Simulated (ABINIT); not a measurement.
# BiOBr (P4/nmm): G0W0 with and without spin-orbit coupling, part 2 of 2

Aim: spinor G0W0 for BiOBr (P4/nmm) beside the scalar-relativistic result.

ABINIT 10.8.3; PBEsol and many-body steps on it, plane waves. Known limits of the many-body steps: not at the basis limit; screening head approximate; no spin-orbit coupling in some runs; coarse k mesh.

So far. Step 4 (Scalar-relativistic): The gap on the mesh goes from 2.21 eV to 3.62 eV, a correction of +1.42 eV. Step 5 (Empty states on the mesh, 4×4×2 mesh, 244 bands): On this mesh the gap is 1.900 eV.

The database entry behind the starting cell differs from later determinations by our own check (0.1 to 0.3 % short, probably kX units), so it need not match the best structure at ambient conditions.

## (7) With spin-orbit coupling

This step: G0W0 on PBEsol with spin-orbit coupling, plane waves, norm-conserving pseudopotentials.

run.abi reads:

```
acell 3*1.0 Angstrom
rprim 
  3.916000000000 0.000000000000 0.000000000000
  0.000000000000 3.916000000000 0.000000000000
  0.000000000000 0.000000000000 8.077000000000
ntypat 3
znucl 83 35 8
natom 6
typat 1 1 2 2 3 3
xred 
  0.000000000000 0.500000000000 0.154000000000
  0.500000000000 0.000000000000 0.846000000000
  0.000000000000 0.500000000000 0.653000000000
  0.500000000000 0.000000000000 0.347000000000
  0.000000000000 0.000000000000 0.000000000000
  0.500000000000 0.500000000000 0.000000000000
pp_dirpath "pseudos"
pseudos "Bi.upf, Br.upf, O.upf"
ecut 42
nspinor 2
ngkpt 4 4 2
nshiftk 1
shiftk 0 0 0
kptopt 1
chksymbreak 0
istwfk *1
occopt 1
irdwfk 1
optdriver 4
nband 222
gwcalctyp 0
ecutsigx 42
symsigma 0
nkptgw 3
kptgw 
  0.5000000000 0.0000000000 0.5000000000
  0.0000000000 0.0000000000 0.5000000000
  0.0000000000 0.0000000000 0.0000000000
bdgw 
  89 96
  89 96
  89 96
ecuteps 3.5
irdscr 1
ppmodel 1
indata_prefix "in"
outdata_prefix "out"
tmpdata_prefix "tmp"
gwmem 10
```

Run with:

```sh
$ OMP_NUM_THREADS=1 mpirun -n 4 abinit run.abi > log
```

Numbers of over 12 decimals in the logs are rounded to 6 here.

The log of the run:

```text
.Version 10.8.3 of ABINIT. v10.8.2 released Aug 2026.

 Symmetries : space group P4/n m m (#129); Bravais tP (primitive tetrag.)
[... echo of the input left out ...]
== DATASET  1 ==================================================================
-   mpi_nproc: 4, omp_nthreads: 1 (-1 if OMP is not activated)

--- !DatasetInfo
iteration_state: {dtset: 1, }
dimensions: {natom: 6, nkpt: 12, mband: 222, nsppol: 1, nspinor: 2, nspden: 1, mpw: 10904, }
cutoff_energies: {ecut:  42.0, pawecutdg:  -1.0, }
electrons: {nelect:   9.20000000E+01, charge:   0.00000000E+00, occopt:   1.00000000E+00, tsmear:   1.00000000E-02, }

 SIGMA: Calculation of the GW corrections

 Based on a program developped by R.W. Godby, V. Olevano, G. Onida, and L. Reining.
 Incorporated in ABINIT by V. Olevano, G.-M. Rignanese, and M. Torrent.
.Using double precision arithmetic ; gwpc =  8

[... cell and pseudopotentials left out ...]
--------------------------------------------------------------------------------

 ==== K-mesh for the wavefunctions ====
 Number of points in the irreducible wedge :    12
[... list of points left out ...]
 Together with 16 symmetry operations and time-reversal symmetry
 yields    32 points in the full Brillouin Zone.

 ==== Q-mesh for screening function ====
 Number of points in the irreducible wedge :    12
[... list of points left out ...]
 Together with 16 symmetry operations and time-reversal symmetry
 yields    32 points in the full Brillouin Zone.

 vcoul_init : cutoff-mode = AUXILIARY_FUNCTION
 q-points for optical limit:   1
     1)      0.000010    0.000020    0.000030
 setmesh: FFT mesh size selected  =    48x   48x   96
          total number of points  =       221184

 Number of electrons calculated from density =   92.0000; Expected =   92.0000
[...]
number of plane-waves for wavefunctions         10817
 number of bands                                   222
 number of q-points in IBZ                          12
 number of frequencies                               2
 number of real frequencies                          1
 number of imag frequencies                          1

 matrix elements of self-energy operator (all in [eV])

 Perturbative Calculation

--- !SelfEnergy_ee
iteration_state: {dtset: 1, }
kpoint     : [   0.500,    0.000,    0.500, ]
spin       : 1
KS_gap     :    3.401
QP_gap     :    5.111
Delta_QP_KS:    1.710
data: !SigmaeeData |
     Band     E0 <VxcDFT>   SigX SigC(E0)      Z dSigC/dE  Sig(E)    E-E0       E
       89   5.260 -16.341 -20.279   3.245   0.798  -0.252 -16.895  -0.554   4.706
       90   5.260 -16.341 -20.279   3.245   0.798  -0.252 -16.895  -0.554   4.706
       91   5.260 -16.341 -20.279   3.245   0.798  -0.252 -16.895  -0.554   4.706
[...]
--- !SelfEnergy_ee
iteration_state: {dtset: 1, }
kpoint     : [   0.000,    0.000,    0.500, ]
spin       : 1
KS_gap     :    1.902
QP_gap     :    3.744
Delta_QP_KS:    1.842
data: !SigmaeeData |
     Band     E0 <VxcDFT>   SigX SigC(E0)      Z dSigC/dE  Sig(E)    E-E0       E
[...]
--- !SelfEnergy_ee
iteration_state: {dtset: 1, }
kpoint     : [   0.000,    0.000,    0.000, ]
spin       : 1
KS_gap     :    2.549
QP_gap     :    4.425
Delta_QP_KS:    1.875
data: !SigmaeeData |
     Band     E0 <VxcDFT>   SigX SigC(E0)      Z dSigC/dE  Sig(E)    E-E0       E
[...]
95   7.821 -14.602 -11.475  -2.108   0.820  -0.219 -13.766   0.836   8.657
       96   7.821 -14.602 -11.475  -2.108   0.820  -0.219 -13.766   0.836   8.657

== END DATASET(S) ==============================================================
================================================================================

 -outvars: echo values of variables after computation  --------
           etotal      0.0000000000E+00
            nband         222
             nkpt          12
          spgroup         129
 [... the other variables as echoed above ...]

 Calculation completed.
```

It took 8.5 min on 4 MPI ranks of Arm Neoverse V1, shared host; peak memory 2 GiB.

Numbers from this step:

```yaml
g0w0_gap_on_the_points_computed: 3.298 eV
starting_gap_on_the_mesh: 1.900 eV
k_of_the_valence_top: 0.5, 0, 0.5
k_of_the_conduction_bottom: 0, 0, 0.5
z_at_the_valence_top: 0.798
z_at_the_conduction_bottom: 0.828
least_direct_g0w0_gap_on_the_computed_points: 3.744 eV
```

Against G0W0 in ABINIT (4×4×2 mesh, 111 bands, screening to 95.2 eV, Godby-Needs plasmon pole), the gap moves by −0.326 eV.

## (8) The runs together

Times are wall times on 4 MPI ranks of Arm Neoverse V1, shared host, good to a factor of about two. A run's time includes the screening step that it read.

| run | mesh | bands | screening cutoff (eV) | DFT gap (eV) | gap on the mesh (eV) | direct (eV) | ε∞ used | time |
| --- | --- | --- | --- | --- | --- | --- | --- | --- |
| scalar-relativistic | 4×4×2 | 111 | 95.2 | 2.207 | 3.624 | 4.185 | 7.27 | 3.3 min |
| with spin-orbit coupling | 4×4×2 | 222 | 95.2 | 1.900 | 3.298 | 3.744 | 8.09 | 56 min |

## (9) Results

| Property | Result |
| --- | --- |
| scalar-relativistic | 3.624 eV |
| with spin-orbit coupling | 3.298 eV |
| known limits | not at the basis limit; screening head approximate; no spin-orbit coupling in some runs; coarse k mesh |

In words: With spin-orbit coupling: −0.326 eV against scalar-relativistic, −0.307 eV of it in the start. Bands and cutoff are finite, so the gap is not at the basis limit. The miss can reach some tenths of an eV and take either sign; the mesh is an error of its own. In the G0W0 runs levels were corrected at 3 k points alone, so a gap called «on the mesh» is the least over those, and an edge elsewhere would be missed. The 4×4×2 mesh is coarse for this cell, which bears on the long-range parts of exchange and screening. Where an edge is built on 6p states of lead, bismuth or thallium, scalar-relativistic gaps usually stand too wide, by a few tenths to over one eV. The long-wavelength limit of the screening leaves out the non-local commutator, which shifts ε∞.

[Paths, hosts, dates, memory and timing lines, banners, echoed tables and standing remarks are left out of the program output.]

[Logs are printed without paths, hosts, clocks, repeated set-up lines and the standing remarks that a program may print on its own settings, such as how far it seeks lower states.]

[Runs of the session that timed out or met a known fault of the program may be left out.]

[Hosts, paths, dates, database ids (printed as entryN), source tags and the programs' standing remarks are cut or masked in the printed files.]

[G0W0 gaps are taken among the corrected bands and points alone; a level outside them can change the order at an edge.]

[Where the unnamed code stands beside ABINIT at settings called matched, ABINIT's density can come from a denser mesh and the files from another edition; pairs whose starting gaps differed by over 0.03 eV were left out, so agreement reads better than it is.]
